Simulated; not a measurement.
# Angle-resolved view of monolayer H-MoS2, strain -1 %, part 2 of 2

Wanted: the bands by layer, the work function or ionisation potential, and valence spectra of monolayer H-MoS2, strain -1 %.

DFT, PBEsol, plane-wave PAW, scalar-relativistic; PAW set soft_1.

So far, gap on the k-mesh (eV): step 2 (the crystal that the slab is cut from) 0.842.

The database entry behind the starting cell differs from later determinations by our own check (about 0.3 % long), so it need not match the best structure at ambient conditions.

## 4. Layer-resolved bands, DOS and potential (continued)

Sums over each group's atoms; a table of it gives point samples, which can step over narrow peaks. DOS of the group against E, zero at the valence-band maximum; values in states/eV:

```
E (eV)  layer 2: Mo 4d  layer 1: S 3p  layer 3: S 3p  layer 1: S 3s  layer 3: S 3s  layer 2: Mo 5s
   -15               0              0              0              0              0               0
   -14         0.00348        0.00588        0.00588          0.129          0.129           0.199
   -13          0.0354         0.0200         0.0200          0.340          0.340           0.174
   -12           0.655         0.0281         0.0281           1.44           1.44          0.0259
   -11               0              0              0              0              0               0
   -10               0              0              0              0              0               0
    -9               0              0              0              0              0               0
    -8               0              0              0              0              0               0
    -7               0              0              0              0              0               0
    -6          0.0850          0.137          0.137        0.00785        0.00785          0.0328
    -5           0.760          0.763          0.763         0.0308         0.0308          0.0302
    -4            1.06           1.14           1.14          0.151          0.151           0.123
    -3           0.972          0.803          0.803         0.0168         0.0168         0.00516
    -2           0.946          0.953          0.953         0.0502         0.0502         0.00268
    -1           0.773          0.984          0.984         0.0174         0.0174          0.0208
     0           0.337         0.0706         0.0706        0.00238        0.00238         0.00200
     1               0              0              0              0              0               0
     2            1.19          0.349          0.349         0.0104         0.0104          0.0304
     3            2.35          0.702          0.702         0.0712         0.0712          0.0506
     4           0.646          0.324          0.324         0.0318         0.0318          1.7e-6
     5           0.327          0.112          0.112         0.0357         0.0357               0
     6          0.0129        0.00564        0.00564        0.00714        0.00714          0.0445
```

This run's widths, added to any smearing of the DOS itself: Gaussian 0.6 eV, Lorentzian 0.1 eV plus 0.05 an eV of depth. Intensity against binding energy, zero at the valence-band maximum; values in % of the maximum within 13 eV:

| binding energy (eV) | 21.2 eV | 100 eV | 1253.6 eV | 1486.7 eV | 9251.7 eV |
| --- | --- | --- | --- | --- | --- |
| -1 | 1.93 | 1.65 | 1.84 | 1.67 | 0.517 |
| 0 | 39.7 | 17.8 | 33.0 | 29.8 | 6.61 |
| 1 | 83.4 | 80.0 | 75.1 | 67.6 | 16.3 |
| 2 | 79.1 | 88.9 | 74.2 | 66.9 | 17.5 |
| 3 | 83.8 | 80.2 | 76.3 | 68.8 | 17.4 |
| 4 | 69.7 | 80.9 | 71.5 | 65.3 | 23.9 |
| 5 | 63.5 | 66.3 | 59.5 | 53.7 | 15.3 |
| 6 | 24.1 | 26.9 | 23.6 | 21.4 | 7.25 |
| 7 | 2.96 | 3.73 | 3.59 | 3.33 | 1.58 |
| 8 | 1.24 | 2.15 | 2.37 | 2.26 | 1.53 |
| 9 | 0.721 | 2.17 | 2.70 | 2.64 | 2.23 |
| 10 | 0.479 | 3.43 | 4.66 | 4.62 | 4.36 |
| 11 | 0.344 | 10.3 | 14.8 | 14.8 | 14.5 |
| 12 | - | 61.3 | 88.9 | 88.8 | 87.6 |
| 13 | - | 40.6 | 56.0 | 56.3 | 59.6 |
| 14 | - | 13.2 | 18.0 | 18.2 | 21.1 |
| 15 | - | 3.65 | 4.98 | 5.01 | 5.56 |
| 16 | - | - | - | - | - |

Maxima picked by a test of local sharpness, so broad peaks and shoulders can be missing; peaks within 0.45 eV of a curve's cut are left out. Valence peaks, by row:

| photon energy (eV) | binding energy (eV) | height (% of the maximum within 13 eV) | main shell | its share (%) |
| --- | --- | --- | --- | --- |
| 21.2 | 5.243 | 70.66 | Mo 4d | 71.12 |
| 21.2 | 3.243 | 90.41 | Mo 4d | 71.16 |
| 21.2 | 1.893 | 80.24 | Mo 4d | 65.58 |
| 21.2 | 0.6925 | 100 | Mo 4d | 82.96 |
| 100 | 12.29 | 69.84 | S 3s | 93.07 |
| 100 | 5.243 | 71.72 | S 3p | 88.58 |
| 100 | 3.343 | 93.22 | S 3p | 87.58 |
| 100 | 1.693 | 100 | S 3p | 91.41 |
| 1254 | 12.24 | 100 | S 3s | 84.16 |
| 1254 | 5.243 | 65.78 | Mo 4d | 59.26 |
| 1254 | 3.293 | 84.76 | Mo 4d | 58.34 |
| 1254 | 1.843 | 76.36 | Mo 4d | 52.58 |
| 1254 | 0.6925 | 85.68 | Mo 4d | 75.01 |
| 1487 | 12.29 | 100 | S 3s | 85.71 |
| 1487 | 5.243 | 59.43 | Mo 4d | 59.27 |
| 1487 | 3.293 | 76.65 | Mo 4d | 58.3 |
| 1487 | 1.843 | 68.82 | Mo 4d | 52.72 |
| 1487 | 0.6925 | 77.29 | Mo 4d | 75.14 |
| 9252 | 12.29 | 100 | S 3s | 94.88 |
| 9252 | 5.243 | 17 | Mo 4d | 38.77 |
| 9252 | 3.793 | 26.05 | S 3s | 42.79 |
| 9252 | 1.793 | 18.42 | Mo 4d | 36.07 |
| 9252 | 0.7425 | 17.86 | Mo 4d | 59.43 |

From the valence-band maximum. Planar mean, electrostatic potential against z:

```csv
z (Å),"planar mean, electrostatic potential (eV)"
0,5.97
1,5.97
2,5.97
3,5.97
4,5.97
5,5.95
6,5.52
7,-3.74
8,-7.29
9,-18.1
10,-6.54
11,-5.95
12,5.28
13,5.94
14,5.97
15,5.97
16,5.97
17,5.97
```

The intensity has structure finer than the step of the table below, so its rows give means over 1 eV, whole bins alone (the curve runs from -16.0 to 1.38 eV). Peaks (eV: height): S K-beta -1.6: 99.9; S K-beta, E along x -3.2: 94.0; S K-beta, E along y -3.2: 94.0; S K-beta, E along z -3.7: 103, -1.5: 132; S L2,3 -12.3: 99.9.

Shapes are the site's partial DOS without matrix elements, which overweights lines from ligand s bands. The intensity by emission energy less the core level's binding energy, zero at the valence-band maximum; means over each step; values in % of the unpolarised maximum:

```
emission energy less the core level's binding energy (eV)  S K-beta  S K-beta, E along x  S K-beta, E along y  S K-beta, E along z  S L2,3  Mo L-beta2
                                                      -15     0.803                0.769                0.769                0.870    5.60        4.85
                                                      -14      1.50                 1.43                 1.43                 1.64    19.9        8.50
                                                      -13      2.74                 2.69                 2.69                 2.84    62.8        15.3
                                                      -12      2.86                 2.73                 2.73                 3.12    81.6        18.9
                                                      -11      1.85                 1.80                 1.80                 1.95    19.3        13.6
                                                      -10      1.86                 1.89                 1.89                 1.80    4.54        9.77
                                                       -9      2.55                 2.65                 2.65                 2.35    2.10        9.92
                                                       -8      4.26                 4.53                 4.53                 3.72    1.27        13.5
                                                       -7      10.2                 11.3                 11.3                 7.97    1.02        23.6
                                                       -6      37.5                 42.4                 42.4                 27.7    2.36        47.0
                                                       -5      67.6                 73.6                 73.6                 55.7    4.31        71.9
                                                       -4      82.5                 77.5                 77.5                 92.7    9.53        88.5
                                                       -3      88.7                 90.6                 90.6                 84.8    5.20        99.2
                                                       -2      93.8                 85.0                 85.0                  111    4.50        97.8
                                                       -1      80.3                 65.8                 65.8                  109    3.28        94.8
                                                        0      29.6                 24.3                 24.3                 40.4    1.04        68.4
```

Recipe: projected DOS times atomic cross section and asymmetry factor (unpolarised light, 54.7° from the beam), occupied states only, Fermi edge at 300 K, a Lorentzian width of 0.1 eV growing by 0.05 eV per eV of binding energy, and a resolution of 0.6 eV. Each atom is damped by exp[−depth/(λ cos θ)], θ = 45° from the normal, λ from the universal curve. Curves are cut 10 eV under the photon energy, above any shell that the free atom's threshold puts out of reach, or at the lower edge of the window: 11.1 eV at 21.2 eV, 16 eV at 100 eV, 16 eV at 1253.6 eV, 16 eV at 1486.7 eV and 16 eV at 9251.7 eV. A star in tables and legends marks shells that hold the states left over by the projection (1.1 % of the filled ones), a stand-in for orbitals that the files don't project on. Matrix elements of the solid and inelastic losses aren't modelled, nor non-dipole terms, which matter above 3 keV.

How the area divides among the shells (%):

```
shell  21.2 eV  100 eV  1253.6 eV  1486.7 eV  9251.7 eV
 S 3s      0.0    25.3       31.1       33.8       69.8
 S 3p     27.7    67.8       22.8       21.4        8.4
Mo 5s      0.0     0.5        1.0        1.2        6.1
Mo 4d     72.2     6.4       44.9       43.4       15.2
```

Cross sections used, in Mb an electron:

```csv
shell,21.2 eV,100 eV,1253.6 eV,1486.7 eV,9251.7 eV
S 3s,-,0.12,0.0014,9.8e-4,1.0e-5
S 3p,1.1,0.13,4.3e-4,2.5e-4,5.0e-7
Mo 5s,0.022,0.014,2.9e-4,2.2e-4,5.6e-6
Mo 4d,5.0,0.021,0.0014,8.4e-4,1.5e-6
```

Regions along c: top from 10.2 to 14.6 Å, middle from 8.5 to 9.7 Å.

States with weight above 0.08 nearest the zero at K of the zone, within the window kept, -6.0 to 4.2 eV (levels that the program groups as degenerate share a row):

| E (eV) | weight, total | weight, top | weight, middle |
| --- | --- | --- | --- |
| -5.61 | 1.00 | 0.24 | 0.20 |
| -4.74 | 1.00 | 0.33 | 0.07 |
| -4.21 | 1.00 | 0.28 | 0.20 |
| -3.57 | 1.00 | 0.25 | 0.36 |
| -2.95 | 1.00 | 0.40 | 0.04 |
| -2.18 | 1.00 | 0.29 | 0.20 |
| 0.00 | 1.00 | 0.10 | 0.70 |
| 1.81 | 1.00 | 0.05 | 0.61 |
| 3.06 | 1.00 | 0.25 | 0.36 |
| 3.73 | 1.00 | 0.12 | 0.63 |

States with weight above 0.08 nearest the zero at Γ of the zone, within the window kept, -6.0 to 4.2 eV (levels that the program groups as degenerate share a row):

```csv
E (eV),"weight, total","weight, top","weight, middle"
-5.79,1.00,0.21,0.41
-2.62,2.00,0.22,1.14
-1.85,1.00,0.31,0.09
-1.46,2.00,0.35,0.64
-0.07,1.00,0.20,0.31
2.91,2.00,0.52,0.52
3.19,2.00,0.62,0.60
```

States with weight above 0.08 nearest the zero at M of the zone, within the window kept, -6.0 to 4.2 eV (levels that the program groups as degenerate share a row):

```
E (eV)  weight, total  weight, top  weight, middle
 -5.96           1.00         0.29            0.17
 -4.95           1.00         0.34            0.10
 -4.17           1.00         0.22            0.39
 -3.21           1.00         0.20            0.27
 -1.91           1.00         0.32            0.15
 -0.88           1.00         0.33            0.12
 -0.65           1.00         0.17            0.42
  2.42           1.00         0.04            0.83
  2.93           1.00         0.09            0.62
  3.96           1.00         0.19            0.32
```

The largest force component on a free atom is 0.052 eV/Å, a little over the usual target of 0.03 eV/Å.

## 5. What came out

```
ionisation potential          : 5.97 eV
electron affinity (Kohn–Sham) : 4.15 eV
```

The valence top of monolayer H-MoS2, strain -1 % lies 5.97 eV below the vacuum and the lowest empty level 4.15 eV. The gap on the path is direct at K. The scalar-relativistic gap is 0.97 eV wider than in the crystal as given, the usual direction, since the bands that disperse along the stacking narrow in few sheets; relaxation of the sheet may add to it. At 21.2 eV the valence spectrum has its highest listed peaks within 10.7 eV at 0.7 eV (Mo 4d), 1.9 eV (Mo 4d), 3.2 eV (Mo 4d) and 5.2 eV (Mo 4d). At 1486.7 eV the valence spectrum has its highest listed peaks within 13 eV at 0.7 eV (Mo 4d), 1.8 eV (Mo 4d), 3.3 eV (Mo 4d), 5.2 eV (Mo 4d) and 12.3 eV (S 3s). The shell named is the one with most of the intensity, cross sections included, not always the one with most states there. In the main run, from 1486.7 eV towards hard X-rays the S 3s share grows by 36 points, as its cross section falls more slowly with photon energy than those of the shells it gains on. The strain counts from the parent's lattice, not from this functional's own. The affinity uses the Kohn–Sham gap, which is too small, so the true affinity is lower and the true ionisation potential usually higher.

Wall times of the underlying runs (MoS2, cutoff 420 eV), all on 4 threads of Intel Xeon at 2.50GHz (Skylake/Cascade Lake), shared host:

| run | level | atoms | k-mesh | dense mesh | wall time |
| --- | --- | --- | --- | --- | --- |
| SCF and DOS | PBEsol | 6 | 12×12×4 | 18×18×4 | 22 s |
| relaxation of atoms | PBEsol+D3(BJ) | 3 | 12×12×1 | – | 14 s |
| SCF, states at listed k-points and DOS | PBEsol | 3 | 12×12×1 | – | 18 s |

[Logs are printed without paths, hosts, clocks, repeated set-up lines and the standing remarks that a program may print on its own settings, such as how far it seeks lower states.]

[Hosts, paths, dates, database ids (printed as entryN), source tags and the programs' standing remarks are cut or masked in the printed files.]

[Maps of the electrostatic potential energy from the program leave out the sawtooth potential of an applied field or a dipole correction, so their vacuum need not be flat; work functions include it.]
